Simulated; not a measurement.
# The (100) face of CsCl-type ScCd (slab Sc2Cd3): surface electronic structure, part 3 of 3

Wanted: the bands by layer, the work function or ionisation potential, and valence spectra of the (100) face of CsCl-type ScCd (slab Sc2Cd3). Spin–orbit coupling is left out of the bands unless a step names it.

DFT, PBEsol, plane-wave PAW, default files, scalar-relativistic.

So far, work function, upper face (eV): step 2 (relaxing the atoms) 4.13; step 3 (layer-resolved bands, DOS and potential) 4.14.

### 5. Constant-energy maps

Analysers record intensity over the zone at fixed energy, so the same weights are taken on a square grid of wave vectors.

input.yaml

```yaml
crystal:
  lattice:
    - [3.52625559, 0.0, 0.0]
    - [0.0, 3.52625559, 0.0]
    - [0.0, 0.0, 21.05251118]
  atoms:
    - { symbol: Cd, position: [1.0, 1.0, 0.6646424439] }
    - { symbol: Sc, position: [0.5, 0.5, 0.5840826708] }
    - { symbol: Cd, position: [1.0, 1.0, 0.5] }
    - { symbol: Sc, position: [0.5, 0.5, 0.4159173292] }
    - { symbol: Cd, position: [1.0, 1.0, 0.3353575561] }
kpoints:
  mp_grid: { grid: [10, 10, 1] }
scf:
  occupations: { method: fermi_dirac, width: 0.05 }
  n_extra_bands: 9
hamiltonian:
  xc: pbesol
  pseudopotentials: { kind: paw }
output:
  forces: true
  write_potential: true
  volumetric_format: []
  eigenstates:
    kpoints:
      - [0.3798508, 0.3798508, 0.0]
      - [0.4315299, 0.3798508, 0.0]
      - [0.483209, 0.3798508, 0.0]
      - [-0.4651119, 0.3798508, 0.0]
      - [-0.4134328, 0.3798508, 0.0]
      - [-0.3617537, 0.3798508, 0.0]
      # [... 83 more points ...]
      - [0.0, -0.0516791, 0.0]
      - [0.0, 0.0, 0.0]
    e_range: [-3.0, 1.5]
    unfold:
      supercell_matrix: [[1, 0, 0], [0, 1, 0], [0, 0, 1]]
      layers:
        axis: 3
        edges: [0.145357, 0.436938, 0.437038, 0.562962, 0.563062, 0.854643]
```

On the command line:

```sh
$ dft run input.yaml --threads 4 --pin off --max-ram 8192MiB --backend cpu --events-out ev --progress --plain --runs-dir out
```

Numbers of over 12 decimals in the logs are rounded to 6 here.

What it wrote:

```text
[...]
Crystal: 5 atoms, lattice volume = 261.777 Å³
Basis set: ecut = 420 eV, 5099 PW (Γ), exchange–correlation on 48×48×288 points (8 copies of the dense FFT grid, shifted against one another)
Bands: 50, of which v1, the nominal top of the filled ones, is band 41 counted from 1 (40 counted from 0)
Symmetry: 16 space group operations
[...]
k-points: 21 of 100
[...]
SCF iter   1: F=—  HF=-28774.720700 eV  |F-HF|=—  |Δ(HF+E_count)|=         —  Δρ=4.03e-3  dr2=4.89e-2  ethr=1.77e-3  ⟨swp⟩=7.9  Hψ=3982  notcnv=0  defer=2
[...]
SCF iter   9: F=-28774.706467 eV  HF=-28774.706467 eV  |F-HF|=1.59e-8  |Δ(HF+E_count)|=   7.87e-8  Δρ=1.80e-6  dr2=1.30e-8  ethr=1.22e-10  ⟨swp⟩=14.9  Hψ=7111  notcnv=0
SCF 1 converged in 9 iterations: F = -28774.706467 eV  dr2 = 1.30e-8
[...]
SCF converged after 9 iterations
Free energy (F): -28774.706467 eV
[...]
Internal energy: -28774.646512 eV  (E = F + TS)
E sigma→0 (E₀):  -28774.676490 eV
Entropy (-TS):   -0.059954 eV (-11.991 meV/atom)
Fermi energy:    2.934989 eV
[...]
--- Forces (eV/Å), atoms counted from 1 ---
  atom   1  Cd     0.00000000     0.00000000    -0.01023557
  atom   2  Sc    -0.00000000     0.00000000     0.10004830
  atom   3  Cd     0.00000000     0.00000000     0.00000000
  atom   4  Sc     0.00000000     0.00000000    -0.10004830
  atom   5  Cd     0.00000000     0.00000000     0.01023557
  max |Σ_I F_I| component: 3.47e-18 eV/Å
--- Band table (eV; the first three rows and the last of 21) ---
  k-point 0: bands = [... 37 lower, -1.1935, 1.1113, 2.6630, 3.1124, 3.1151, 4.2401, 4.2401, 4.9462, ... 5 higher]
  k-point 1: bands = [... 37 lower, -1.1179, 1.2385, 2.7276, 3.0930, 3.1606, 4.0710, 4.3000, 4.6908, ... 5 higher]
  k-point 2: bands = [... 37 lower, -0.8867, 1.6056, 2.8317, 2.9313, 3.2039, 3.7367, 4.2611, 4.4407, ... 5 higher]
  k-point 20: bands = [... 37 lower, 1.7163, 1.7163, 2.7792, 2.7792, 2.9565, 2.9565, 3.8280, 4.0530, ... 5 higher]
```

Wall time 11 s (4 threads of Intel Xeon at 2.60GHz (Ice Lake), shared host); peak memory 1 GiB.

A(k, E = +0.00 eV), top over kx and ky. Zero: Fermi level; centre [0, 0, 0]; axes [1, 0, 0], [0, 1, 0].

Values in eV⁻¹, 12 rows by 16 columns, each cell a mean:
```
1.89 2.15 2.16 1.54 1.14 0.92 1.27 1.51 1.51 1.27 0.92 1.14 1.54 2.16 2.15 1.89
1.95 3.13 2.59 1.33 0.65 1.04 0.99 0.49 0.49 0.99 1.04 0.65 1.33 2.59 3.13 1.95
1.67 1.62 1.87 1.43 0.99 1.15 1.11 0.86 0.86 1.11 1.15 0.99 1.43 1.87 1.62 1.67
1.18 0.72 0.93 0.93 0.50 1.04 1.07 1.07 1.07 1.07 1.04 0.50 0.93 0.93 0.72 1.18
1.05 1.08 0.96 1.33 0.95 1.67 1.57 1.42 1.42 1.57 1.67 0.95 1.33 0.96 1.08 1.05
1.57 0.72 0.74 0.89 0.94 1.64 1.01 0.71 0.71 1.01 1.64 0.94 0.89 0.74 0.72 1.57
1.57 0.72 0.74 0.89 0.94 1.64 1.01 0.71 0.71 1.01 1.64 0.94 0.89 0.74 0.72 1.57
1.05 1.08 0.96 1.33 0.95 1.67 1.57 1.42 1.42 1.57 1.67 0.95 1.33 0.96 1.08 1.05
1.18 0.72 0.93 0.93 0.50 1.04 1.07 1.07 1.07 1.07 1.04 0.50 0.93 0.93 0.72 1.18
1.67 1.62 1.87 1.43 0.99 1.15 1.11 0.86 0.86 1.11 1.15 0.99 1.43 1.87 1.62 1.67
1.95 3.13 2.59 1.33 0.65 1.04 0.99 0.49 0.49 0.99 1.04 0.65 1.33 2.59 3.13 1.95
1.89 2.15 2.16 1.54 1.14 0.92 1.27 1.51 1.51 1.27 0.92 1.14 1.54 2.16 2.15 1.89
```
Columns: kx (Å⁻¹) from -1.10 to 1.10; rows upwards: ky (Å⁻¹) from -1.10 to 1.10.

A(k, E = -0.50 eV), top over kx and ky. Zero: Fermi level; centre [0, 0, 0]; axes [1, 0, 0], [0, 1, 0].

Values in eV⁻¹, 12 rows by 16 columns, each cell a mean:
```
1.58 1.12 1.39 1.92 1.96 1.10 0.75 0.32 0.32 0.75 1.10 1.96 1.92 1.39 1.12 1.58
1.27 0.42 0.55 2.14 2.02 1.44 0.87 0.50 0.50 0.87 1.44 2.02 2.14 0.55 0.42 1.27
1.75 1.86 1.84 1.72 1.80 0.82 0.92 0.79 0.79 0.92 0.82 1.80 1.72 1.84 1.86 1.75
1.68 1.83 2.05 1.44 1.49 0.80 0.54 0.64 0.64 0.54 0.80 1.49 1.44 2.05 1.83 1.68
1.11 1.08 0.80 0.91 0.77 0.16 0.11 0.13 0.13 0.11 0.16 0.77 0.91 0.80 1.08 1.11
0.39 0.54 0.36 1.09 0.67 0.23 0.13 0.18 0.18 0.13 0.23 0.67 1.09 0.36 0.54 0.39
0.39 0.54 0.36 1.09 0.67 0.23 0.13 0.18 0.18 0.13 0.23 0.67 1.09 0.36 0.54 0.39
1.11 1.08 0.80 0.91 0.77 0.16 0.11 0.13 0.13 0.11 0.16 0.77 0.91 0.80 1.08 1.11
1.68 1.83 2.05 1.44 1.49 0.80 0.54 0.64 0.64 0.54 0.80 1.49 1.44 2.05 1.83 1.68
1.75 1.86 1.84 1.72 1.80 0.82 0.92 0.79 0.79 0.92 0.82 1.80 1.72 1.84 1.86 1.75
1.27 0.42 0.55 2.14 2.02 1.44 0.87 0.50 0.50 0.87 1.44 2.02 2.14 0.55 0.42 1.27
1.58 1.12 1.39 1.92 1.96 1.10 0.75 0.32 0.32 0.75 1.10 1.96 1.92 1.39 1.12 1.58
```
Columns: kx (Å⁻¹) from -1.10 to 1.10; rows upwards: ky (Å⁻¹) from -1.10 to 1.10.

In the map at +0.00 eV the intensity peaks 1.30 Å⁻¹ from the map's centre (the map runs past the first zone), and 44 % of the points pass 30 % of that peak; the grid step of 0.09 Å⁻¹ is coarse against sharp contours.

### 6. What came out

| Property | Result |
| --- | --- |
| work function | 4.14 eV |
| states held at the top | -0.16 eV at M (47 % on each face) |
| Cd 4d centre of the filled part above −10 eV, from the plotted curve, layer 1 | -8.37 eV |
| Cd 4d centre of the filled part above −10 eV, from the plotted curve, layer 3 | -8.44 eV |

**Reading.** The Fermi level of the (100) face of CsCl-type ScCd (slab Sc2Cd3) lies 4.14 eV below the vacuum. 1 level of weight over 0.3 between −3.0 and 2.1 eV at the labelled points keeps to the outer layers (over 36 % in the top region, under 6 % in the middle), as surface states do (in so thin a slab a quantum-well level with a node in the middle can look the same); it lies at -0.16 eV (M). At 21.2 eV the valence spectrum has its highest listed peaks within 10.8 eV at 0.3 eV (Sc 3d) and 8.4 eV (Cd 4d). At 1486.7 eV the valence spectrum has its highest listed peak within 13 eV at 8.4 eV (Cd 4d). The shell named is the one with most of the intensity, cross sections included, not always the one with most states there. In the main run, from 1486.7 eV towards hard X-rays the Cd 5s share grows by 13 points, as its cross section falls more slowly with photon energy than those of the shells it gains on. The structure comes from a computed Materials Project entry, not from a measurement. Semilocal functionals put filled localised shells such as Cd 4d too near the top of the filled states. Small or evenly spaced maxima in the DOS and spectra can be ripples of the k-mesh or the slab's few quantum-well levels. Spin–orbit coupling is left out, which matters for the heavy atoms here. The slab's own atoms span 6.9 Å, so bulk bands appear as a few quantum-well levels, and states of the two faces can mix.

[Logs are printed without paths, hosts, clocks, repeated set-up lines and the standing remarks that a program may print on its own settings, such as how far it seeks lower states.]

[Hosts, paths, dates, database ids (printed as entryN), source tags and the programs' standing remarks are cut or masked in the printed files.]

[Maps of the electrostatic potential energy from the program leave out the sawtooth potential of an applied field or a dipole correction, so their vacuum need not be flat; work functions include it.]
